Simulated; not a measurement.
# Si_Zn (−1) in a 54-atom cell of ZnS (F-43m), part 2 of 2

How does the lattice of ZnS (F-43m) respond to Si_Zn at charge −1, and which states lie at the filling edge? The model is a cell of 54 host atoms with 1 Zn taken out and 1 Si put in.

Plane-wave PAW DFT, r2SCAN; relaxation and single points of a defect supercell at fixed charge in a uniform background.

So far. Step 2 (Geometry, r2SCAN): Among the bonds that opened: S22–Si47 2.33 to 3.22 Å.

## Step 3: Levels and charges at this geometry

Level of this step: plane-wave PAW DFT, r2SCAN; single point of a charged defect supercell on the structure relaxed with r2SCAN; PAW set soft_1.

Defect states can disperse in a cell of this size, so the energy is taken again at a 2×2×2 shifted mesh, on the relaxed structure. This run also reports how far each state near the gap is spread, and the spin density at the nuclei.

The sampling is now a 2×2×2 shifted mesh.

qm1_M1.point/input.yaml reads:

```yaml
crystal:
  checkpoint: "../qm1_M1.relax.run"
  host: checkpoint
total_charge: -1
basis:
  ecutwfc: 500
  xc_grid: 2
hamiltonian:
  xc: r2scan
  pseudopotentials: { kind: paw, paw: { folder: soft_1 } }
kpoints:
  mp_grid: { grid: [2, 2, 2], shift: [0.5, 0.5, 0.5] }
magnetization:
  spin_polarized: true
  initial_magnetization: 1
  spin_locking: { lock_magnetization: hard }
scf:
  occupations: { method: fermi_dirac, width: 0.01 }
  max_iter: 80
output:
  forces: true
  eigenvalues: true
  charged_corrections:
    epsilon: 6.09
    static_epsilon: 9.21
    defect_position: [0.666667, 0.333333, 0.666667]
  eigenstates: { localisation: true }
  populations: true
  efg: {}
checkpoint:
  read: "../qm1_M1.relax.run"
  write: "../qm1_M1.point.run"
  compress: false
  write_wavefunctions: false
  write_every: 100000
```

On the command line:

```
> dft run input.yaml --threads 4 --pin off --max-ram 15073MiB --backend cpu --events-out ev --progress --plain --runs-dir out
```

Numbers of over 12 decimals in the logs are rounded to 6 here.

The program printed:

```text
[...]
crystal.checkpoint: the structure is that of <dir>, a `relax` run, at its step 11: its result, under r2scan at a charge of -1 e; 54 atoms read, 0 with a starting moment; crystal.structure_sha256 for this input is
[...]
Crystal: 54 atoms, lattice volume = 1057.178 Å³
Basis set: ecut = 500 eV, 26813 PW (Γ), exchange–correlation on 180×180×180 points (8 copies of the dense FFT grid, shifted against one another)
Bands: 294, of which v1, the nominal top of the filled ones, is band 240 counted from 1 (239 counted from 0)
Symmetry: 1 space group operations
[...]
k-points: 4 of 8 (time reversal used)
[...]
Stability of the state it starts from, as read at its close in the collinear treatment: not read, because the mixer in use, unlike msr1, does not test its closes by its own steps (another_mixer); its run was given moments
Starting moments: Σ|m| = 1 μB on 54 of 54 sites; this step starts from the density that it was given
[...]
SCF iter  12: F=-111604.685289 eV  HF=-111604.685289 eV  |F-HF|=1.18e-9  |Δ(HF+E_count)|=   2.88e-9  Δρ=6.17e-7 (↑6.17e-7 ↓6.15e-7)  dr2=1.20e-8  dr2_τ=4.45e-11  dr2_m=1.41e-10  M=1.000 μB ∫|m|=1.134 μB  ethr=5.09e-12  ⟨swp⟩=3.5  Hψ=6004  notcnv=0
SCF 1 converged in 12 iterations: F = -111604.685289 eV  dr2 = 1.20e-8
[...]
this state was not tested for a lower state beside it, because the mixer in use, unlike msr1, does not test its closes by its own steps (another_mixer; see scf.mixing.algorithm and scf.lower_state_search)
SCF converged after 12 iterations
Magnetization: 1.0000 μB (240.0000 up, 239.0000 down)
Absolute magnetization: 1.1407 μB (∫|ρ↑−ρ↓|, with the PAW one-centre terms)
[...]
Per-site moments (μB) at R_I (Å): [(0.000903954, 0.957771), (0.00163481, 0.956415), (-1.677535580536898e-5, 0.962450), [... 51 left out ...]
Free energy (F): -111604.685289 eV
[...]
Internal energy: -111604.685289 eV  (E = F + TS)
E sigma→0 (E₀):  -111604.685289 eV
Fermi energy:    8.487350 (↑ 8.495721, ↓ 7.952763) eV
[...]
--- Forces (eV/Å), atoms counted from 1 ---
  atom   1  Zn     0.02745499     0.01473013     0.02855978
  atom   2  S      0.02185009    -0.03069030     0.02048917
  [... 8 atoms left out ...]
  atom  11  Zn     0.04254568     0.00264359     0.00467861
  [... 10 atoms left out ...]
  atom  22  S     -0.04862799    -0.04789931    -0.04774478
  [... 1 atom left out ...]
  atom  24  S     -0.01123553    -0.00425665    -0.15936331
  [... 3 atoms left out ...]
  atom  28  S     -0.00565909    -0.16020360    -0.00545716
  atom  29  Zn     0.02538143     0.02932903     0.03084942
  [... 10 atoms left out ...]
  atom  40  S     -0.15820703    -0.00556005    -0.01045997
  atom  41  Zn     0.03304516     0.02395736     0.03417619
  [... 3 atoms left out ...]
  atom  45  Zn     0.03070116     0.03022285     0.02569286
  [... 1 atom left out ...]
  atom  47  Si     0.05281239     0.05551237     0.05050928
  [... 5 atoms left out ...]
  atom  53  Zn     0.00238952     0.04006970     0.00256488
  [... 1 atom left out ...]
  max |Σ_I F_I| component: 1.80e-3 eV/Å
--- PAW observables at the nuclei: V_zz in 10²¹ V/m², potentials from the cell's mean, atoms counted from 1 ---
  [... 20 lines on atoms farther from the defect left out ...]
  atom  11  Zn V_zz =    -0.873639   η = 0.0554   by run symmetry: allowed
            electrostatic potential = -3942.455833 V   contact ρ = 169877.221187 e/Å³   contact ρ_s (e/Å³): all electrons -0.065668, valence -0.070255
  [... 20 lines on atoms farther from the defect left out ...]
  atom  22  S  V_zz =    -5.232024   η = 0.0028   by run symmetry: allowed
[...]
atom  24  S  V_zz =    -3.805651   η = 0.3277   by run symmetry: allowed
[...]
atom  28  S  V_zz =    -3.887509   η = 0.3152   by run symmetry: allowed
[...]
atom  29  Zn V_zz =    -3.623620   η = 0.5013   by run symmetry: allowed
[...]
atom  40  S  V_zz =    -3.826105   η = 0.3203   by run symmetry: allowed
[...]
atom  41  Zn V_zz =    -3.609663   η = 0.5082   by run symmetry: allowed
[...]
atom  45  Zn V_zz =    -3.622472   η = 0.5004   by run symmetry: allowed
[...]
atom  47  Si V_zz =   -10.543086   η = 0.0048   by run symmetry: allowed
[...]
atom  53  Zn V_zz =    -0.881616   η = 0.1407   by run symmetry: allowed
[...]
--- Charged-cell corrections in eV (Makov–Payne, q = -1.000 e, ε = 6.090 of the electrons, 9.210 with the ions) ---
[...]
E_corr1          = +0.335193  (monopole, q²α_M/2εL)
  F Makov-Payne    = n/a  (the rows are of the electrons' constant alone; dft place-levels tells what screens the charge)
[...]
--- Band table (eV; the first three rows and the last of 8) ---
[...]
[... further k-points left out ...]
--- Löwdin populations: 54 sites ---
  site symbol       q [e]    m [muB]
     0     Zn     10.6776     0.0010
     1      S      7.1377     0.0003
  [... 8 atoms left out ...]
    10     Zn     10.6648     0.0006
  [... 10 atoms left out ...]
    21      S      7.0771     0.0275
  [... 1 atom left out ...]
    23      S      6.8991     0.0605
  [... 3 atoms left out ...]
    27      S      6.8987     0.0615
    28     Zn     10.6844     0.0015
  [... 10 atoms left out ...]
    39      S      6.8997     0.0609
    40     Zn     10.6847     0.0016
  [... 3 atoms left out ...]
    44     Zn     10.6845     0.0015
  [... 1 atom left out ...]
    46     Si      4.1818     0.6453
  [... 5 atoms left out ...]
    52     Zn     10.6645     0.0008
  [... 1 atom left out ...]
  spilling = 0.010963 (of n_electrons = 479.000000)
```

Run time: 6.4 min. Hardware: 4 threads of Intel Xeon Platinum 8259CL at 2.50GHz (Skylake/Cascade Lake), shared host; peak memory 8.1 GiB; 23 min of CPU time.

In the SCF lines HF is the Harris–Foulkes energy and dr2 the Hartree energy of the density residual, in eV; the loop may stop once dr2 is under the threshold and the program's other checks hold. Hψ counts applications of the Hamiltonian.

Under r2SCAN at a 2×2×2 shifted mesh the largest force component on this structure is 0.16 eV/Å, so it isn't at rest in these settings.

From eigenstates.tsv, first k-point; energies on the run's zero. The participation number counts the atoms that a state is spread over, of 54; bands count from 0.

| spin | band | energy (eV) | occupation | participation | largest share on | share |
| --- | --- | --- | --- | --- | --- | --- |
| down | 233 | 5.061 | 1.00 | 39.1 | S22 | 0.06 |
| down | 234 | 5.063 | 1.00 | 39.0 | S22 | 0.06 |
| down | 235 | 5.207 | 1.00 | 7.3 | S22 | 0.34 |
| down | 236 | 5.473 | 1.00 | 37.9 | S22 | 0.06 |
| down | 237 | 5.474 | 1.00 | 37.7 | S22 | 0.06 |
| down | 238 | 6.784 | 1.00 | 6.4 | Si47 | 0.32 |
| down | 239 | 8.773 | 0.00 | 51.5 | Zn3 | 0.03 |
| down | 240 | 9.227 | 0.00 | 14.7 | Si47 | 0.23 |
| down | 241 | 9.509 | 0.00 | 43.2 | Si47 | 0.04 |
| down | 242 | 9.534 | 0.00 | 15.0 | Si47 | 0.20 |
| down | 243 | 9.537 | 0.00 | 15.4 | Si47 | 0.20 |
| up | 234 | 5.053 | 1.00 | 39.0 | S22 | 0.06 |
| up | 235 | 5.152 | 1.00 | 8.4 | S22 | 0.31 |
| up | 236 | 5.465 | 1.00 | 37.9 | S22 | 0.06 |
| up | 237 | 5.466 | 1.00 | 37.8 | S22 | 0.06 |
| up | 238 | 6.567 | 1.00 | 6.7 | Si47 | 0.30 |
| up | 239 | 8.087 | 1.00 | 4.7 | Si47 | 0.44 |
| up | 240 | 8.788 | 0.00 | 50.9 | Zn3 | 0.03 |
| up | 241 | 9.451 | 0.00 | 48.2 | Zn3 | 0.03 |
| up | 242 | 9.470 | 0.00 | 13.0 | Si47 | 0.23 |
| up | 243 | 9.474 | 0.00 | 13.3 | Si47 | 0.22 |
| up | 244 | 9.613 | 0.00 | 43.8 | Zn21 | 0.05 |

Under r2SCAN at the first k-point of a 2×2×2 shifted mesh, the highest filled state is spin up, spread over 5 of 54 atoms, and the lowest empty one, 0.69 eV above it, is spin down, spread over 52 of 54 atoms.

Valence electrons by atom (Löwdin), nearest atoms first, with the excess over far atoms of the same element, which can also hold differences between inequivalent host sites (the log counts sites from 0):

| atom | distance from the centre (Å) | electrons | excess |
| --- | --- | --- | --- |
| Si47 | 1.02 | 4.182 | - |
| S22 | 2.20 | 7.077 | -0.061 |
| S40 | 2.54 | 6.900 | -0.239 |
| S24 | 2.54 | 6.899 | -0.239 |
| S28 | 2.55 | 6.899 | -0.239 |
| Zn45 | 3.74 | 10.684 | 0.006 |
| Zn29 | 3.74 | 10.684 | 0.006 |
| Zn41 | 3.74 | 10.685 | 0.006 |

The largest moments in the atoms' spheres: Si47 0.26, S28 0.04, S40 0.04, S24 0.04, S22 0.02, S46 0.01 μB.

Contact couplings A = (2/3) μ0 ge μB gN μN ρs / (2S h), for each element's most abundant magnetic isotope:

| atom | isotope | distance from the centre (Å) | contact spin density (e/Å³) | A (MHz) |
| --- | --- | --- | --- | --- |
| Si47 | 29Si | 1.02 | 4.52 | -594.8 |
| S22 | 33S | 2.20 | 1.03 | 52.3 |
| S46 | 33S | 4.49 | 0.390 | 19.9 |
| S30 | 33S | 4.49 | 0.388 | 19.7 |
| S42 | 33S | 4.49 | 0.372 | 18.9 |
| S40 | 33S | 2.54 | 0.355 | 18.1 |
| S24 | 33S | 2.54 | 0.354 | 18.0 |
| S28 | 33S | 2.55 | 0.342 | 17.4 |
| S34 | 33S | 5.87 | 0.144 | 7.3 |
| S4 | 33S | 5.86 | 0.142 | 7.3 |

From the caveats of place-levels on the r2SCAN run of this state at a 2×2×2 shifted mesh, each cut to its opening words:

- charge −1 (1 μB): a band-filling correction moves a carrier to the host's band edge, which changes its energy by -0.091 eV
- charge −1 (1 μB): its alignment with the host at atomic sites is doubtful: the mean over the far sites moves by +0.0991 eV from their farther parts to their nearer, more than [...]
- charge −1 (1 μB): flagged: stability check not made

## Step 4: Outcome

| Item | Value |
| --- | --- |
| charge | −1 |
| total moment | 1.00 μB, locked in the input |
| energy gained in the first finished relaxation of this state as set up | 1.63 eV, from the randomly displaced start |
| largest displacement from the ideal sites | 1.02 Å |
| neighbours of Si47 | S 2.43, S 2.43, S 2.43, Zn 2.98, Zn 3.01, Zn 3.01 Å |
| move of Si47 off its site | 1.02 Å |
| highest filled state at the first k-point | spin up, spread over 5 of 54 atoms |
| lowest empty state at the first k-point | 0.69 eV above it, spin down, spread over 52 of 54 atoms |

What this shows: At charge −1 the cell relaxes by 1.63 eV from its start (a figure that depends in part on that start) in its first finished relaxation; after the last one (r2SCAN) atoms stand up to 1.02 Å from the ideal sites; at the first k-point the highest filled state is spread over 5 of 54 atoms and the lowest empty one lies 0.69 eV above it. place-levels (r2SCAN) holds charge −1 at 1 μB, and puts (0/−1) at 2.76 eV (with band filling) above the valence top, with a gap of 2.70 eV. The energy fell by 1.633 eV from the randomly displaced start; against the sites as typed, Si47 ends farthest off, by 1.02 Å, once the mean shift is taken out. Si47 ends 1.02 Å from where it was put, so the defect's name tells the start alone. Against a neutral run at the same places, place-levels reads the difference in charge as narrow (0.81 Å where it is widest against the cell, wide from 1.62 Å); the carrier so read can be that of either run. Under r2SCAN at a 2×2×2 shifted mesh, the place-levels run that reads this state adds a band-filling term of -0.09 eV, which it does where it finds carriers beyond a band edge of the host. Keep in mind: r2SCAN makes the gap too small and tends to spread out bound carriers; force components of up to 0.16 eV/Å remain in a run at the final settings.

[Logs are printed without paths, hosts, clocks, repeated set-up lines and the standing remarks that a program may print on its own settings, such as how far it seeks lower states.]

[Hosts, paths, dates, database ids (printed as entryN), source tags and the programs' standing remarks are cut or masked in the printed files.]

[A defect's name tells the site on which it was built; relaxed atoms can leave that site.]

[For some hosts the program warned that the k-mesh of the response run may be too coarse for force constants and the static dielectric constant; such warnings are not shown here.]
